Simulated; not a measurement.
# A convergence test on Cs2SnBr6 (Fm-3m): k mesh of the density

Wanted: the cheapest k mesh of the density that holds the LDA gap of Cs2SnBr6 (Fm-3m).

Program: an electronic-structure code. Level of theory: DFT, LDA, plane waves, PAW. Results are calculated unless marked as measured.

Report form: the programs' logs are mostly left out.

**1. The structure**

It takes space group Fm-3m (No. 225, cubic). The conventional cell has a = 10.827 Å, b = 10.827 Å, c = 10.827 Å, α = 90.00°, β = 90.00°, γ = 90.00°. Nearest to Cs lie 12 Br at 3.83 Å. Nearest to Sn lie 6 Br at 2.61 Å. Nearest to Br lie 1 Sn at 2.61 Å and 4 Cs at 3.83 Å. Farther neighbours and most contacts between anions are not listed.

Geometry: measured lattice cell, ions relaxed with LDA; the structure entry is the Materials Project's. The runs that relaxed it are not among those shown. Spin-orbit coupling is left out unless a step names it. The default PAW set here is soft_2. Its files were made with PBE.

**2. k mesh of the density: 2×2×2**

Input file input.yaml:

```yaml
crystal:
  lattice:
    - [0.0, 5.41325, 5.41325]
    - [5.41325, 0.0, 5.41325]
    - [5.41325, 5.41325, 0.0]
  atoms:
    - { symbol: Cs, position: [0.75, 0.75, 0.75] }
    - { symbol: Cs, position: [0.25, 0.25, 0.25] }
    - { symbol: Sn, position: [0.0, 0.0, 0.0] }
    - { symbol: Br, position: [0.2414846498, 0.2414846498, 0.7585153502] }
    - { symbol: Br, position: [0.7585153502, 0.7585153502, 0.2414846498] }
    - { symbol: Br, position: [0.7585153502, 0.2414846498, 0.2414846498] }
    - { symbol: Br, position: [0.2414846498, 0.7585153502, 0.2414846498] }
    - { symbol: Br, position: [0.2414846498, 0.7585153502, 0.7585153502] }
    - { symbol: Br, position: [0.7585153502, 0.2414846498, 0.7585153502] }
kpoints:
  mp_grid: { grid: [2, 2, 2] }
  band_path:
    path:
      - [0.0, 0.0, 0.0]
      - [0.5, 0.0, 0.5]
      - [0.625, 0.25, 0.625]
      - [0.375, 0.375, 0.75]
      - [0.5, 0.5, 0.5]
      - [0.5, 0.25, 0.75]
    npoints: 1
hamiltonian:
  xc: lda
scf:
  occupations: { method: fixed }
  n_extra_bands: 7
output:
  eigenvalues: true
```

Started as:

```
> dft run input.yaml --threads 24 --pin off --max-ram 82944MiB --backend cuda --events-out ev --progress --plain --runs-dir out --devices 1 --max-vram 78GiB
```

It took 0.94 s on 1 × NVIDIA GB200 (shared by 2 runs) with 24 threads of Arm Neoverse V2, shared host; peak memory 1.1 GiB.

This step gave:

| Item | Value |
| --- | --- |
| gap | 1.197 eV |
| valence top at | Γ |
| conduction bottom at | Γ |
| least direct gap | 1.197 eV |

The gap is direct, at Γ.

**3. k mesh of the density: 4×4×4 (the default)**

input.yaml, the sections that differ from step 2:

```yaml
kpoints:
  mp_grid: { grid: [4, 4, 4] }
  band_path:
    path:
      - [[0.0, 0.0, 0.0], [0.5, 0.0, 0.5], [0.625, 0.25, 0.625]]
      - [[0.375, 0.375, 0.75], [0.0, 0.0, 0.0], [0.5, 0.5, 0.5], [0.5, 0.25, 0.75], [0.5, 0.0, 0.5]]
    npoints: 10
scf:
  occupations: { method: fermi_dirac, width: 0.02 }
  n_extra_bands: 7
# crystal, hamiltonian, output: as in step 2
```

Wall time 1.6 s (1 × NVIDIA GB200 (shared by 2 runs) with 24 threads); peak memory 1.1 GiB; 4.4 s of CPU time.

This step gave:

| Quantity | Value |
| --- | --- |
| gap | 1.207 eV |
| valence top at | Γ |
| conduction bottom at | Γ |
| least direct gap | 1.207 eV |

The gap is 1.207 eV, +0.011 eV from the run before at this level.

**4. k mesh of the density: 6×6×6**

input.yaml, the sections that differ from step 3:

```yaml
kpoints:
  mp_grid: { grid: [6, 6, 6] }
  band_path:
    path:
      - [0.0, 0.0, 0.0]
      - [0.5, 0.0, 0.5]
      - [0.625, 0.25, 0.625]
      - [0.375, 0.375, 0.75]
      - [0.5, 0.5, 0.5]
      - [0.5, 0.25, 0.75]
    npoints: 1
scf:
  occupations: { method: fixed }
  n_extra_bands: 7
# crystal, hamiltonian, output: as in step 3
```

Wall time 1.8 s (1 × NVIDIA GB200 (shared by 2 runs) with 24 threads); peak memory 1 GiB; 4.3 s of CPU time.

Numbers from this step:

```yaml
gap: 1.208 eV
valence_top_at: Γ
conduction_bottom_at: Γ
least_direct_gap: 1.208 eV
```

The gap is 1.208 eV, as in the run before at this level.

**5. The series**

Differences are against the last row; a negative gap means that bands overlap, and a run with a band path holds that path's time. Times are wall times on 1 × NVIDIA GB200 (shared by 2 runs) with 24 threads of Arm Neoverse V2, shared host, good to a factor of about two.

```csv
k mesh of the density,gap (eV),direct gap (eV),gap error (eV),energy error (meV/atom),irreducible k,time
2×2×2,1.197,1.197,−0.011,+12.5,3,0.94 s
4×4×4,1.207,1.207,−0.0002,+0.0,8,1.6 s
6×6×6,1.208,1.208,+0.000,+0.0,16,1.8 s
```

**6. Outcome**

| Quantity | Value |
| --- | --- |
| 2×2×2 | 1.197 eV |
| 4×4×4 | 1.207 eV |
| 6×6×6 | 1.208 eV |

The gap holds to 0.02 eV from 2×2×2 on, the cheapest setting tried. At 2×2×2 the gap is off by −0.011 eV and the energy by +13 meV/atom. The gap is read over the mesh and added points near the edges, so meshes differ mainly through the density and, for a hybrid, the exchange operator.

[Paths, hosts, dates, memory and timing lines, banners, echoed tables and standing remarks are left out of the program output.]

[Logs are printed without paths, hosts, clocks, repeated set-up lines and the standing remarks that a program may print on its own settings, such as how far it seeks lower states.]

[Runs of the session that timed out or met a known fault of the program may be left out.]

[Cells called generated may have been cut or substituted from an entry of the Crystallography Open Database or the Materials Project.]

[Hosts, paths, dates, database ids (printed as entryN), source tags and the programs' standing remarks are cut or masked in the printed files.]
